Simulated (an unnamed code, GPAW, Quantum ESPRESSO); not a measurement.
# Angle-resolved view of the (001) face of hcp Zn (4-atom slab), part 3 of 7

Aim: the bands that angle-resolved photoemission would see on the (001) face of hcp Zn (4-atom slab), and the vacuum level.

unnamed code, Quantum ESPRESSO 7.5 and GPAW 26.7.0; DFT, PBE, plane-wave PAW, default files, scalar-relativistic (the session's first sound run).

So far, work function, upper face (eV): step 3 (relaxing the atoms) 3.85; step 4 (bands by layer) 4.14.

### Step 5. Quantum ESPRESSO: self-consistent run

This step: DFT, PBE, plane waves, ultrasoft GBRV pseudopotentials, scalar-relativistic (Quantum ESPRESSO 7.5).

The main run's cell is run in Quantum ESPRESSO, with other potentials, to see which digits hang on the program.

Input file scf.in:

```
&control
  calculation = 'scf'
  prefix = 'pes'
  outdir = './tmp'
  pseudo_dir = './pp'
  tprnfor = .true.
/
&system
  ibrav = 0
  nat = 4
  ntyp = 1
  ecutwfc = 40.0
  ecutrho = 200.0
  occupations = 'smearing'
  nbnd = 48
  smearing = 'fd'
  degauss = 0.00367
/
&electrons
  conv_thr = 4e-09
  mixing_beta = 0.3
  electron_maxstep = 120
  mixing_mode = 'local-TF'
/
ATOMIC_SPECIES
Zn 65.3800 zn_pbe_v1.uspp.F.UPF
CELL_PARAMETERS angstrom
 2.670000000 0.000000000 0.000000000
 -1.335000000 2.312287828 0.000000000
 0.000000000 0.000000000 23.449000000
ATOMIC_POSITIONS crystal
Zn 0.333333333 0.666666667 0.658834065
Zn 0.666666667 0.333333333 0.552944688
Zn 0.333333333 0.666666667 0.447055312
Zn 0.666666667 0.333333333 0.341165935
K_POINTS automatic
18 18 1 0 0 0
```

Launch:

```console
OMP_NUM_THREADS=1 mpirun -n 8 pw.x -nk 8 -in scf.in > scf.out
```

What it wrote:

```text
Program PWSCF v.7.5 starts

     This program is part of the open-source Quantum ESPRESSO suite
     for quantum simulation of materials; please cite
         "P. Giannozzi et al., J. Phys.:Condens. Matter 21 395502 (2009);
         "P. Giannozzi et al., J. Phys.:Condens. Matter 29 465901 (2017);
         "P. Giannozzi et al., J. Chem. Phys. 152 154105 (2020);
          URL
     in publications or presentations arising from this work. More details at

     Parallel version (MPI & OpenMP), running on       8 processor cores
     Number of MPI processes:                 8
     Threads/MPI process:                     1

     MPI processes distributed on     1 nodes
     118921 MiB available memory on the printing compute node when the environment starts

     Current dimensions of program PWSCF are:
     Max number of different atomic species (ntypx) = 10
     Max number of k-points (npk) =  40000
     Max angular momentum in pseudopotentials (lmaxx) =  4
     Message from routine setup:
     using ibrav=0 with symmetry is DISCOURAGED, use correct ibrav instead

     K-points division:     npool     =       8
     Subspace diagonalization in iterative solution of the eigenvalue problem:
     a serial algorithm will be used

     G-vector sticks info
     --------------------
     sticks:   dense  smooth     PW     G-vecs:    dense   smooth      PW
     Sum         349     283     85                46759    33425    6017

     Using Slab Decomposition

     bravais-lattice index     =            0
     lattice parameter (alat)  =       5.0456  a.u.
     unit-cell volume          =     976.9539 (a.u.)^3
     number of atoms/cell      =            4
     number of atomic types    =            1
     number of electrons       =        80.00
     number of Kohn-Sham states=           48
     kinetic-energy cutoff     =      40.0000  Ry
     charge density cutoff     =     200.0000  Ry
     scf convergence threshold =      4.0E-09
     mixing beta               =       0.3000
     number of iterations used =            8  local-TF  mixing
     Exchange-correlation= SLA  PW   PBE  PBE
                           (   1   4   3   4   0   0   0)

     celldm(1)=   5.045569  celldm(2)=   0.000000  celldm(3)=   0.000000
     celldm(4)=   0.000000  celldm(5)=   0.000000  celldm(6)=   0.000000

     crystal axes: (cart. coord. in units of alat)
               a(1) = (   1.000000   0.000000   0.000000 )
               a(2) = (  -0.500000   0.866025   0.000000 )
               a(3) = (   0.000000   0.000000   8.782397 )

     reciprocal axes: (cart. coord. in units 2 pi/alat)
               b(1) = (  1.000000  0.577350 -0.000000 )
               b(2) = (  0.000000  1.154701  0.000000 )
               b(3) = (  0.000000 -0.000000  0.113864 )

     PseudoPot. # 1 for Zn read from file:
     ./pp/zn_pbe_v1.uspp.F.UPF
     Pseudo is Ultrasoft, Zval = 20.0
     Generated by new atomic code, or converted to UPF format
     Using radial grid of  943 points,  6 beta functions with:
                l(1) =   0
                l(2) =   0
                l(3) =   1
                l(4) =   1
                l(5) =   2
                l(6) =   2
     Q(r) pseudized with  8 coefficients,  rinner =    1.100   1.100   1.100
                                                       1.100   1.100

     atomic species   valence    mass     pseudopotential
     Zn               20.00    65.38000     Zn( 1.00)

     12 Sym. Ops., with inversion, found

   Cartesian axes

     site n.     atom                  positions (alat units)
         1        Zn     tau(   1) = (  -0.0000000   0.5773503   5.7861423  )
         2        Zn     tau(   2) = (   0.5000000   0.2886751   4.8561798  )
         3        Zn     tau(   3) = (  -0.0000000   0.5773503   3.9262172  )
         4        Zn     tau(   4) = (   0.5000000   0.2886751   2.9962547  )

     number of k points=    37  Fermi-Dirac smearing, width (Ry)=  0.0037
                       cart. coord. in units 2pi/alat
        k(    1) = (   0.0000000   0.0000000   0.0000000), wk =   0.0061728
        k(    2) = (   0.0000000   0.0641500   0.0000000), wk =   0.0370370
        k(    3) = (   0.0000000   0.1283001   0.0000000), wk =   0.0370370
        k(    4) = (   0.0000000   0.1924501   0.0000000), wk =   0.0370370
        k(    5) = (   0.0000000   0.2566001   0.0000000), wk =   0.0370370
        k(    6) = (   0.0000000   0.3207501   0.0000000), wk =   0.0370370
        k(    7) = (   0.0000000   0.3849002   0.0000000), wk =   0.0370370
        k(    8) = (   0.0000000   0.4490502   0.0000000), wk =   0.0370370
        k(    9) = (   0.0000000   0.5132002   0.0000000), wk =   0.0370370
        k(   10) = (   0.0000000  -0.5773503   0.0000000), wk =   0.0185185
        k(   11) = (   0.0555556   0.0962250   0.0000000), wk =   0.0370370
        k(   12) = (   0.0555556   0.1603751   0.0000000), wk =   0.0740741
        k(   13) = (   0.0555556   0.2245251   0.0000000), wk =   0.0740741
        k(   14) = (   0.0555556   0.2886751   0.0000000), wk =   0.0740741
        k(   15) = (   0.0555556   0.3528252   0.0000000), wk =   0.0740741
        k(   16) = (   0.0555556   0.4169752   0.0000000), wk =   0.0740741
[...]
k(   30) = (   0.1666667   0.5452753   0.0000000), wk =   0.0740741
        k(   31) = (   0.2222222   0.3849002   0.0000000), wk =   0.0370370
        k(   32) = (   0.2222222   0.4490502   0.0000000), wk =   0.0740741
        k(   33) = (   0.2222222   0.5132002   0.0000000), wk =   0.0740741
        k(   34) = (   0.2222222   0.5773503   0.0000000), wk =   0.0370370
        k(   35) = (   0.2777778   0.4811252   0.0000000), wk =   0.0370370
        k(   36) = (   0.2777778   0.5452753   0.0000000), wk =   0.0740741
        k(   37) = (   0.3333333   0.5773503   0.0000000), wk =   0.0123457

     Dense  grid:    46759 G-vectors     FFT dimensions: (  24,  24, 200)

     Smooth grid:    33425 G-vectors     FFT dimensions: (  24,  24, 180)

     Initial potential from superposition of free atoms

     starting charge      79.9994, renormalised to      80.0000

     negative rho (up, down):  6.411E-04 0.000E+00
     Starting wfcs are   52 randomized atomic wfcs

     Self-consistent Calculation

     iteration #  1     ecut=    40.00 Ry     beta= 0.30
     Davidson diagonalization with overlap
     ethr =  1.00E-02,  avg # of iterations =  4.8

[...]

     total energy              =   -1846.19389606 Ry
     estimated scf accuracy    <       0.00000008 Ry

     iteration # 11     ecut=    40.00 Ry     beta= 0.30
     Davidson diagonalization with overlap
     ethr =  9.52E-11,  avg # of iterations =  2.0

     negative rho (up, down):  5.411E-04 0.000E+00

     total energy              =   -1846.19389607 Ry
     estimated scf accuracy    <       0.00000001 Ry

     iteration # 12     ecut=    40.00 Ry     beta= 0.30
     Davidson diagonalization with overlap
     ethr =  1.40E-11,  avg # of iterations =  2.0

     negative rho (up, down):  5.431E-04 0.000E+00

     End of self-consistent calculation

          k = 0.0000 0.0000 0.0000 (  4109 PWs)   bands (ev):

  -123.2343-123.2339-123.0277-123.0277 -77.3883 -77.3823 -77.3702 -77.3702
   -77.3695 -77.3695 -77.1930 -77.1930 -77.1578 -77.1578 -77.1578 -77.1578
    -6.6720  -5.8378  -5.1733  -5.1278  -4.4479  -4.2798  -4.2798  -4.2564
    -4.2564  -4.2175  -4.0505  -4.0505  -4.0490  -4.0490  -3.8507  -3.8507
    -3.7540  -3.7540  -3.5831  -3.5831  -3.5804  -3.5804  -3.3051  -1.2749
     0.9286   3.9179   6.2522   7.1338   7.1383   8.8213   9.0463  11.4833

          k = 0.0000 0.0642 0.0000 (  4105 PWs)   bands (ev):

  -123.2342-123.2338-123.0276-123.0276 -77.3881 -77.3823 -77.3710 -77.3704
   -77.3703 -77.3697 -77.1929 -77.1929 -77.1587 -77.1587 -77.1580 -77.1580
    -6.5816  -5.7539  -5.1147  -5.0842  -4.4397  -4.2913  -4.2687  -4.2590
    -4.2361  -4.2254  -4.0620  -4.0610  -4.0313  -4.0287  -3.8561  -3.8558
    -3.8216  -3.7562  -3.6122  -3.5995  -3.5859  -3.5824  -3.1979  -1.2080
     1.0490   4.0067   6.3363   7.2197   7.2256   8.9088   9.1319  11.5716

          k = 0.0000 0.1283 0.0000 (  4117 PWs)   bands (ev):

  -123.2340-123.2336-123.0274-123.0274 -77.3878 -77.3822 -77.3733 -77.3727
   -77.3710 -77.3703 -77.1927 -77.1927 -77.1610 -77.1610 -77.1587 -77.1587
    -6.3145  -5.5127  -4.9651  -4.9552  -4.4197  -4.3201  -4.2975  -4.2490
    -4.1986  -4.1775  -4.0961  -4.0884  -3.9792  -3.9771  -3.9705  -3.8671
    -3.8421  -3.7623  -3.6779  -3.6283  -3.5937  -3.5884  -2.9599  -1.0073
     1.3997   4.2725   6.5886   7.4774   7.4872   9.1704   9.3884  11.8330

          k = 0.0000 0.1925 0.0000 (  4131 PWs)   bands (ev):

  -123.2336-123.2332-123.0270-123.0270 -77.3872 -77.3821 -77.3769 -77.3763
   -77.3720 -77.3712 -77.1923 -77.1923 -77.1646 -77.1646 -77.1596 -77.1596
[...]
k = 0.0000 0.2566 0.0000 (  4145 PWs)   bands (ev):

  -123.2332-123.2329-123.0266-123.0266 -77.3866 -77.3825 -77.3807 -77.3805
[...]
k = 0.0000 0.3208 0.0000 (  4159 PWs)   bands (ev):

  -123.2327-123.2324-123.0262-123.0262 -77.3866 -77.3863 -77.3845 -77.3813
[...]
k = 0.0000 0.3849 0.0000 (  4161 PWs)   bands (ev):

  -123.2323-123.2321-123.0258-123.0258 -77.3907 -77.3901 -77.3846 -77.3813
[...]
k = 0.0000 0.4491 0.0000 (  4179 PWs)   bands (ev):

  -123.2319-123.2318-123.0255-123.0255 -77.3943 -77.3937 -77.3839 -77.3812
[...]
k = 0.0000 0.5132 0.0000 (  4180 PWs)   bands (ev):

  -123.2317-123.2316-123.0252-123.0252 -77.3966 -77.3960 -77.3834 -77.3813
[...]
k = 0.0000-0.5774 0.0000 (  4186 PWs)   bands (ev):

  -123.2316-123.2315-123.0252-123.0252 -77.3974 -77.3968 -77.3832 -77.3813
[...]
k = 0.0556 0.0962 0.0000 (  4107 PWs)   bands (ev):

  -123.2340-123.2336-123.0274-123.0274 -77.3879 -77.3822 -77.3725 -77.3719
[...]
k = 0.0556 0.1604 0.0000 (  4120 PWs)   bands (ev):

  -123.2338-123.2334-123.0272-123.0272 -77.3874 -77.3821 -77.3754 -77.3749
[...]
k = 0.0556 0.2245 0.0000 (  4129 PWs)   bands (ev):

  -123.2334-123.2330-123.0268-123.0268 -77.3868 -77.3821 -77.3792 -77.3788
[...]
k = 0.0556 0.2887 0.0000 (  4157 PWs)   bands (ev):

  -123.2329-123.2326-123.0264-123.0264 -77.3863 -77.3842 -77.3830 -77.3813
[...]
k = 0.0556 0.3528 0.0000 (  4175 PWs)   bands (ev):

  -123.2325-123.2322-123.0260-123.0260 -77.3886 -77.3882 -77.3848 -77.3813
[...]
k = 0.0556 0.4170 0.0000 (  4192 PWs)   bands (ev):

  -123.2321-123.2319-123.0256-123.0256 -77.3925 -77.3919 -77.3842 -77.3813
[...]
k = 0.0556 0.4811 0.0000 (  4189 PWs)   bands (ev):

[...]
k = 0.1667 0.5453 0.0000 (  4196 PWs)   bands (ev):

  -123.2315-123.2314-123.0250-123.0250 -77.3951 -77.3945 -77.3830 -77.3820
[...]
k = 0.2222 0.3849 0.0000 (  4217 PWs)   bands (ev):

  -123.2319-123.2317-123.0254-123.0254 -77.3910 -77.3909 -77.3839 -77.3813
[...]
k = 0.2222 0.4491 0.0000 (  4205 PWs)   bands (ev):

  -123.2316-123.2315-123.0252-123.0252 -77.3925 -77.3922 -77.3835 -77.3820
[...]
k = 0.2222 0.5132 0.0000 (  4193 PWs)   bands (ev):

  -123.2314-123.2313-123.0250-123.0250 -77.3934 -77.3928 -77.3839 -77.3833
[...]
k = 0.2222 0.5774 0.0000 (  4195 PWs)   bands (ev):

  -123.2314-123.2313-123.0249-123.0249 -77.3937 -77.3930 -77.3844 -77.3837
[...]
k = 0.2778 0.4811 0.0000 (  4195 PWs)   bands (ev):

  -123.2314-123.2313-123.0250-123.0250 -77.3924 -77.3920 -77.3849 -77.3842
[...]
k = 0.2778 0.5453 0.0000 (  4193 PWs)   bands (ev):

  -123.2313-123.2312-123.0249-123.0249 -77.3919 -77.3913 -77.3868 -77.3860
[...]
-4.1811  -4.0851  -4.0602  -4.0288  -3.9369  -3.9102  -3.8636  -3.8204
    -3.7492  -3.6748  -3.6348  -3.6105   2.2126   3.0972   3.8148   4.2698
     5.0778   5.4230   6.1674   6.3919   6.5187   7.8019   7.9958   9.2556

          k = 0.3333 0.5774 0.0000 (  4197 PWs)   bands (ev):

  -123.2312-123.2312-123.0248-123.0248 -77.3897 -77.3894 -77.3894 -77.3884
   -77.3818 -77.3818 -77.1898 -77.1898 -77.1771 -77.1771 -77.1771 -77.1771
    -4.5421  -4.4613  -4.4613  -4.3671  -4.3525  -4.3525  -4.3383  -4.1609
    -4.1609  -4.0825  -3.9956  -3.9956  -3.9946  -3.9904  -3.9181  -3.8441
    -3.7181  -3.7181  -3.6434  -3.6434   3.6546   3.6546   3.8707   4.5437
     4.5437   4.8319   6.1704   6.2228   6.2228   7.5763   8.0351   8.0351

     the Fermi energy is     3.2254 ev

!    total energy              =   -1846.19389607 Ry
     estimated scf accuracy    <          7.3E-10 Ry
     smearing contrib. (-TS)   =      -0.00054137 Ry
     internal energy E=F+TS    =   -1846.19335470 Ry

     The total energy is F=E-TS. E is the sum of the following terms:
     one-electron contribution =  -10755.35565119 Ry
     hartree contribution      =    5377.39358897 Ry
     xc contribution           =    -168.63061621 Ry
     ewald contribution        =    3700.39932373 Ry

     convergence has been achieved in  12 iterations

     Forces acting on atoms (cartesian axes, Ry/au):

     atom    1 type  1   force =     0.00000000    0.00000000   -0.00149967
     atom    2 type  1   force =     0.00000000   -0.00000000   -0.00328347
     atom    3 type  1   force =    -0.00000000   -0.00000000    0.00328347
     atom    4 type  1   force =     0.00000000    0.00000000    0.00149967

     Total force =     0.005105     Total SCF correction =     0.000105

     XML data file, charge density, pseudopotentials, collected wavefunctions

     Called by init_run:

     Called by electrons:

     Called by c_bands:

     Called by *egterg:

     Called by h_psi:

     General routines

     Parallel routines

=------------------------------------------------------------------------------=
   JOB DONE.
=------------------------------------------------------------------------------=
```

Numbers from this step:

| Property | Result |
| --- | --- |
| free energy | -25118.7476 eV |
| Fermi energy | 3.225 eV |

### Step 6. Quantum ESPRESSO: planar potential

pp.x writes the bare plus Hartree potential and average.x takes its planar mean, whose flat part in the vacuum is the vacuum level.

Input file pp.in:

```
&inputpp
  prefix = 'pes'
  outdir = './tmp'
  filplot = 'v.dat'
  plot_num = 11
/
```

Input file average.in:

```
1
v.dat
1.0
400
3
3.779
```

Launch:

```console
OMP_NUM_THREADS=1 pp.x -in pp.in > pp.out
OMP_NUM_THREADS=1 average.x < average.in > average.out
```

What it wrote:

```text
[banner, memory and clock lines left out]
Program POST-PROC v.7.5 starts

          URL

     ./tmp/pes.save/

     IMPORTANT: XC functional enforced from input :
     Exchange-correlation= PBE
                           (   1   4   3   4   0   0   0)
     Any further DFT definition will be discarded
     Please, verify this is what you really want

     G-vector sticks info

     negative rho (up, down):  5.431E-04 0.000E+00

     Calling punch_plot, plot_num =  11
     Writing data to file  v.dat
     Message from routine chdens:
     namelist plot not found or invalid, exiting
```

Numbers from this step:

| Property | Result |
| --- | --- |
| work function, upper face | 4.140 eV |
| work function, lower face | 4.140 eV |

The planar mean, electrostatic potential oscillates, so the rows of the table below give means over windows of 1 Å about each position, cut where the curve ends. Its maxima inside the range that stand out by 2 % of the span (Å: eV): 9.3: 0.861, 11.7: 0.867, 14.2: 0.861. Its minima: 8.0: -14.8, 10.5: -15.1, 13.0: -15.1, 15.4: -14.8.

From the Fermi level. The planar mean, electrostatic potential by z; means over each step:

```csv
z (Å),"planar mean, electrostatic potential (eV)"
0,4.14
1,4.14
2,4.14
3,4.14
4,4.14
5,4.12
6,3.81
7,-0.314
8,-12.5
9,-1.35
10,-8.26
11,-7.78
12,-1.69
13,-12.7
14,-1.10
15,-8.66
16,-6.85
17,3.09
18,4.06
19,4.13
20,4.14
21,4.14
22,4.14
23,4.14
```

[end of part 3 of 7]

[Logs are printed without paths, hosts, clocks, repeated set-up lines and the standing remarks that a program may print on its own settings, such as how far it seeks lower states.]

[Hosts, paths, dates, database ids (printed as entryN), source tags and the programs' standing remarks are cut or masked in the printed files.]

[Maps of the electrostatic potential energy from the unnamed code leave out the sawtooth potential of an applied field or a dipole correction, so their vacuum need not be flat; work functions include it.]
